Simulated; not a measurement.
# Charge state −1 of O_i (6-fold void) in Na2MoO4 (Fd-3m), part 2 of 2

Aim: the structure, spin and electronic states of O_i (6-fold void) in Na2MoO4 (Fd-3m) with charge −1. The model is a cell of 56 host atoms with 1 O put in.

Plane-wave PAW DFT, PBEsol; relaxation and single points of a defect supercell at fixed charge in a uniform background.

So far: The structure; Relaxation, PBEsol.

## 2. Relaxation, PBEsol (continued)

Level of this step: plane-wave PAW DFT, PBEsol; relaxation of all atoms of a defect supercell at fixed charge in a uniform background.

Relaxation path:

```
step  energy less that of the first step (eV)  largest force component (eV/Å)
   1                                   0.0000                          6.5032
   2                                  -3.1851                          2.7788
   3                                  -4.1687                          0.5759
   4                                  -4.3703                          0.4070
   5                                  -4.4517                          0.5270
   6                                  -4.5678                          0.6347
   7                                  -4.6820                          0.3776
   8                                  -4.7551                          0.7924
   9                                  -4.8206                          0.7946
  10                                  -4.8552                          0.1899
  11                                  -4.8169                          0.7515
  12                                  -4.8700                          0.0679
  13                                  -4.8722                          0.0694
  14                                  -4.8713                          0.0887
  15                                  -4.8737                          0.0246
  16                                  -4.8742                          0.0650
  17                                  -4.8746                          0.0189
  18                                  -4.8746                          0.0189
```

Relaxation steps 11, 14 were tried and not accepted.

The atoms that moved most (Å, from the sites as typed, ahead of the random displacement, the mean shift of all atoms taken out):

| atom | dx | dy | dz | length |
| --- | --- | --- | --- | --- |
| O57 | 0.773 | -0.074 | -0.298 | 0.832 |
| O36 | 0.439 | -0.001 | 0.691 | 0.819 |
| O54 | -0.183 | 0.097 | -0.315 | 0.377 |
| O49 | -0.091 | -0.158 | 0.120 | 0.218 |
| Na9 | -0.001 | 0.122 | 0.122 | 0.173 |
| Na8 | -0.057 | -0.156 | 0.012 | 0.166 |
| Na11 | -0.139 | 0.072 | -0.037 | 0.161 |
| O56 | 0.126 | 0.067 | 0.053 | 0.152 |

The largest force component ends at 0.0189 eV/Å, within the tolerance of 0.02 eV/Å. The energy fell by 4.87 eV, counted from the randomly displaced start.

Neighbours of O57 at the end:

```csv
atom,distance (Å)
Mo20,1.936
O36,2.082
Na4,2.262
O54,2.364
Mo22,2.440
O49,2.547
Na8,2.567
O26,2.643
```

## 3. Single point

The relaxed structure is kept and the sampling changed to a 2×2×2 shifted mesh. This run also reports how far each state near the gap is spread, and the spin density at the nuclei.

The sampling is now a 2×2×2 shifted mesh.

qm1_M1.point/input.yaml reads:

```yaml
crystal:
  checkpoint: "../qm1_M1.relax.run"
  host: checkpoint
total_charge: -1
basis:
  ecutwfc: 420
  xc_grid: 2
hamiltonian:
  xc: pbesol
kpoints:
  mp_grid: { grid: [2, 2, 2], shift: [0.5, 0.5, 0.5] }
magnetization:
  spin_polarized: true
  initial_magnetization: 1
  spin_locking: { lock_magnetization: hard }
scf:
  occupations: { method: fermi_dirac, width: 0.01 }
  max_iter: 100
output:
  forces: true
  eigenvalues: true
  charged_corrections:
    epsilon: 2.94
    static_epsilon: 6.43
    defect_position: [0.397476, 0.625, 0.352524]
  eigenstates: { localisation: true }
  populations: true
  efg: {}
checkpoint:
  read: "../qm1_M1.relax.run"
  write: "../qm1_M1.point.run"
  compress: false
  write_wavefunctions: false
  write_every: 100000
```

Launch:

```
$ dft run input.yaml --threads 4 --pin off --max-ram 7536MiB --backend cpu --events-out ev --progress --plain --runs-dir out
```

Numbers of over 12 decimals in the logs are rounded to 6 here.

The log of the run:

```text
[...]
crystal.checkpoint: the structure is that of <dir>, a `relax` run, at its step 18: its result, under pbesol at a charge of -1 e; 57 atoms read, 0 with a starting moment; crystal.structure_sha256 for this input is
Mo: output.efg is read without spin–orbit coupling, which moves field gradients at and beside such atoms by some per cent and up to a factor of two; PAW files take it under magnetization.noncollinear and magnetization.spin_orbit
[...]
Crystal: 57 atoms, lattice volume = 750.032 Å³
Basis set: ecut = 420 eV, 14771 PW (Γ), exchange–correlation on 128×128×128 points (8 copies of the dense FFT grid, shifted against one another)
Bands: 285, of which v1, the nominal top of the filled ones, is band 228 counted from 1 (227 counted from 0)
Symmetry: 1 space group operations
[...]
k-points: 4 of 8 (time reversal used)
[...]
Starting moments: Σ|m| = 1 μB on 57 of 57 sites; this step starts from the density that it was given
[...]
SCF iter   7: F=-81325.378616 eV  HF=-81325.378616 eV  |F-HF|=2.97e-9  |Δ(HF+E_count)|=  5.82e-11  Δρ=8.07e-7 (↑6.97e-7 ↓8.07e-7)  dr2=1.38e-8  dr2_m=9.58e-10  M=1.000 μB ∫|m|=1.167 μB  ethr=1.79e-11  ⟨swp⟩=3.0  Hψ=5056  notcnv=0
SCF 1 converged in 7 iterations: F = -81325.378616 eV  dr2 = 1.38e-8
[...]
SCF converged after 7 iterations
Stability checked in part: among states of this total moment the steps that led to this state did not find it unstable. No probe was made; neither looks for a lower state of another moment (fixed_total_moment; see scf.lower_state_search)
Magnetization: 1.0000 μB (228.0000 up, 227.0000 down)
Absolute magnetization: 1.1695 μB (∫|ρ↑−ρ↓|, with the PAW one-centre terms)
[...]
Per-site moments (μB) at R_I (Å): [(9.779419565935312e-5, 0.976572), (9.930117853433504e-5, 0.939581), (0.000199058, 0.952330), [... 54 left out ...]
Free energy (F): -81325.378616 eV
[...]
Internal energy: -81325.378616 eV  (E = F + TS)
E sigma→0 (E₀):  -81325.378616 eV
Fermi energy:    6.524594 (↑ 7.285497, ↓ 6.272511) eV
[...]
--- Forces (eV/Å), atoms counted from 1 ---
  atom   1  Na    -0.00085492    -0.00004655     0.00032921
  atom   2  Na     0.00270981    -0.00089569    -0.00243864
  [... 6 atoms left out ...]
  atom   9  Na     0.00107817     0.00093591     0.00032514
  [... 10 atoms left out ...]
  atom  20  Mo     0.01702130     0.03230994    -0.01882148
  [... 1 atom left out ...]
  atom  22  Mo    -0.01268707    -0.00280322    -0.00349235
  [... 3 atoms left out ...]
  atom  26  O     -0.00048557    -0.00637202    -0.00144817
  [... 3 atoms left out ...]
  atom  30  O      0.00270337    -0.00527250    -0.00936202
  [... 5 atoms left out ...]
  atom  36  O     -0.00053664    -0.00200483     0.01283696
  [... 5 atoms left out ...]
  atom  42  O      0.00377838     0.00234681     0.00285925
  [... 6 atoms left out ...]
  atom  49  O      0.00258967     0.00493735     0.00940836
  [... 4 atoms left out ...]
  atom  54  O     -0.00109396     0.00033858     0.00761268
  [... 2 atoms left out ...]
  atom  57  O     -0.01391339    -0.00955856     0.00305057
  max |Σ_I F_I| component: 1.89e-4 eV/Å
--- PAW observables at the nuclei: V_zz in 10²¹ V/m², potentials from the cell's mean, atoms counted from 1 ---
  [... 16 lines on atoms farther from the defect left out ...]
  atom   9  Na V_zz =    +0.830664   η = 0.4471   by run symmetry: allowed
            electrostatic potential = -978.775262 V   contact ρ = 5875.996545 e/Å³   contact ρ_s (e/Å³): all electrons -0.008591, valence -0.008399
  [... 20 lines on atoms farther from the defect left out ...]
  atom  20  Mo V_zz =   +13.064113   η = 0.6458   by run symmetry: allowed
[...]
atom  22  Mo V_zz =    -9.617813   η = 0.5434   by run symmetry: allowed
[...]
atom  26  O  V_zz =    +2.789814   η = 0.7109   by run symmetry: allowed
[...]
atom  30  O  V_zz =    +2.944877   η = 0.4201   by run symmetry: allowed
[...]
atom  36  O  V_zz =    +7.555992   η = 0.7316   by run symmetry: allowed
[...]
atom  42  O  V_zz =    +2.456481   η = 0.5755   by run symmetry: allowed
[...]
atom  49  O  V_zz =    +2.772021   η = 0.9763   by run symmetry: allowed
[...]
atom  54  O  V_zz =    +2.364531   η = 0.7354   by run symmetry: allowed
[...]
atom  57  O  V_zz =    +9.512265   η = 0.3931   by run symmetry: allowed
[...]
--- Charged-cell corrections in eV (Makov–Payne, q = -1.000 e, ε = 2.940 of the electrons, 6.430 with the ions) ---
[...]
E_corr1          = +0.764750  (monopole, q²α_M/2εL)
  F Makov-Payne    = n/a  (the rows are of the electrons' constant alone; dft place-levels tells what screens the charge)
[...]
--- Band table (eV; the first three rows and the last of 8) ---
[...]
[... further k-points left out ...]
--- Löwdin populations: 57 sites ---
  site symbol       q [e]    m [muB]
     0     Na      8.2600     0.0001
     1     Na      8.2632    -0.0000
  [... 6 atoms left out ...]
     8     Na      8.2605    -0.0002
  [... 10 atoms left out ...]
    19     Mo     12.4135    -0.0464
  [... 1 atom left out ...]
    21     Mo     12.4314    -0.0052
  [... 3 atoms left out ...]
    25      O      6.7320    -0.0016
  [... 3 atoms left out ...]
    29      O      6.7357    -0.0024
  [... 5 atoms left out ...]
    35      O      6.6331     0.4907
  [... 5 atoms left out ...]
    41      O      6.7177     0.0014
  [... 6 atoms left out ...]
    48      O      6.7616     0.0026
  [... 4 atoms left out ...]
    53      O      6.6903     0.0591
  [... 2 atoms left out ...]
    56      O      6.6536     0.4701
  spilling = 0.004717 (of n_electrons = 455.000000)
```

The job ended after 3.2 min (4 threads of Arm Neoverse N1, shared host; peak memory 4.3 GiB).

Under PBEsol at a 2×2×2 shifted mesh the largest force component on this structure is 0.03 eV/Å.

From eigenstates.tsv, first k-point; energies on the run's zero. The participation number counts the atoms that a state is spread over, of 57; bands count from 0.

| spin | band | energy (eV) | occupation | participation | largest share on | share |
| --- | --- | --- | --- | --- | --- | --- |
| down | 221 | 4.327 | 1.00 | 13.8 | O49 | 0.14 |
| down | 222 | 4.446 | 1.00 | 5.8 | O39 | 0.32 |
| down | 223 | 4.502 | 1.00 | 13.8 | O26 | 0.14 |
| down | 224 | 4.750 | 1.00 | 6.3 | O36 | 0.29 |
| down | 225 | 5.001 | 1.00 | 6.0 | O39 | 0.26 |
| down | 226 | 5.395 | 1.00 | 4.5 | O57 | 0.37 |
| down | 227 | 7.138 | 0.00 | 3.1 | O36 | 0.40 |
| down | 228 | 8.664 | 0.00 | 12.0 | Mo22 | 0.23 |
| down | 229 | 8.705 | 0.00 | 15.1 | Mo24 | 0.16 |
| down | 230 | 8.717 | 0.00 | 14.9 | Mo23 | 0.16 |
| down | 231 | 8.748 | 0.00 | 15.6 | Mo23 | 0.15 |
| up | 222 | 4.383 | 1.00 | 15.6 | O49 | 0.13 |
| up | 223 | 4.413 | 1.00 | 11.1 | O49 | 0.17 |
| up | 224 | 4.514 | 1.00 | 8.5 | O36 | 0.22 |
| up | 225 | 4.803 | 1.00 | 6.9 | O39 | 0.23 |
| up | 226 | 5.135 | 1.00 | 5.6 | O57 | 0.32 |
| up | 227 | 5.892 | 1.00 | 3.6 | O57 | 0.37 |
| up | 228 | 8.662 | 0.00 | 12.0 | Mo22 | 0.23 |
| up | 229 | 8.703 | 0.00 | 15.0 | Mo24 | 0.16 |
| up | 230 | 8.715 | 0.00 | 15.0 | Mo23 | 0.16 |
| up | 231 | 8.745 | 0.00 | 16.1 | Mo23 | 0.15 |
| up | 232 | 8.765 | 0.00 | 17.9 | Mo17 | 0.12 |

Under PBEsol at the first k-point of a 2×2×2 shifted mesh, the highest filled state is spin up, spread over 4 of 57 atoms, and the lowest empty one, 1.25 eV above it, is spin down, spread over 3 of 57 atoms.

Löwdin populations of the atoms near the centre, and their excess over far atoms of the same element, which can also hold differences between inequivalent host sites (the log counts sites from 0):

```csv
atom,distance from the centre (Å),electrons,excess
O57,0.83,6.654,-0.048
Mo22,1.93,12.431,0.001
Mo20,1.93,12.413,-0.017
O42,2.27,6.718,0.016
O26,2.32,6.732,0.030
O54,2.33,6.690,-0.012
O49,2.37,6.762,0.060
O30,2.43,6.736,0.034
```

The largest moments in the atoms' spheres: O36 0.42, O57 0.41, O54 0.05, O56 0.02, Mo20 -0.02, O39 0.01 μB.

Isotropic hyperfine couplings from the contact spin densities (Fermi contact term with core polarisation, no dipolar part), the largest:

```
atom  isotope  distance from the centre (Å)  contact spin density (e/Å³)  A (MHz)
 O57      17O                          0.83                        0.322    -29.0
 O36      17O                          2.60                        0.307    -27.6
Mo20     95Mo                          1.93                       -0.402     17.4
 O54      17O                          2.33                        0.102     -9.2
 O56      17O                          5.09                       0.0965     -8.7
 Na8     23Na                          2.92                      -0.0416     -7.3
 Na4     23Na                          2.98                      -0.0263     -4.6
Na16     23Na                          4.48                      -0.0168     -3.0
Mo22     95Mo                          1.93                      -0.0651      2.8
 O39      17O                          3.73                       0.0271     -2.4
```

## 4. Summary of results

| Property | Result |
| --- | --- |
| charge | −1 |
| total moment | 1.00 μB, locked in the input |
| energy gained in the first finished relaxation of this state as set up | 4.87 eV, from the start as set up |
| largest displacement from the places given at the start | 0.83 Å |
| neighbours of O57 | Mo 1.94, O 2.08, Na 2.26, O 2.36, Mo 2.44, O 2.55, Na 2.57 Å |
| highest filled state at the first k-point | spin up, spread over 4 of 57 atoms |
| lowest empty state at the first k-point | 1.25 eV above it, spin down, spread over 3 of 57 atoms |
| largest moment in an atom's sphere | 0.42 μB on O36; 1 other comes within a tenth of that |
| largest contact hyperfine coupling | -29 MHz (17O, O57) |

**Reading.** At charge −1 the cell relaxes by 4.87 eV from its start (a figure that depends in part on that start) in its first finished relaxation; after the last one (PBEsol) atoms stand up to 0.83 Å from the places given at the start; at the first k-point the highest filled state is spread over 4 of 57 atoms and the lowest empty one lies 1.25 eV above it. The energy fell by 4.875 eV from the randomly displaced start; against the sites as typed, O57 ends farthest off, by 0.83 Å, once the mean shift is taken out. O57 ends 0.83 Å from where it was put, so the defect's name tells the start alone. Keep in mind: PBEsol makes the gap too small and tends to spread out bound carriers.

[Logs are printed without paths, hosts, clocks, repeated set-up lines and the standing remarks that a program may print on its own settings, such as how far it seeks lower states.]

[Hosts, paths, dates, database ids (printed as entryN), source tags and the programs' standing remarks are cut or masked in the printed files.]

[A defect's name tells the site on which it was built; relaxed atoms can leave that site.]

[For some hosts the program warned that the k-mesh of the response run may be too coarse for force constants and the static dielectric constant; such warnings are not shown here.]
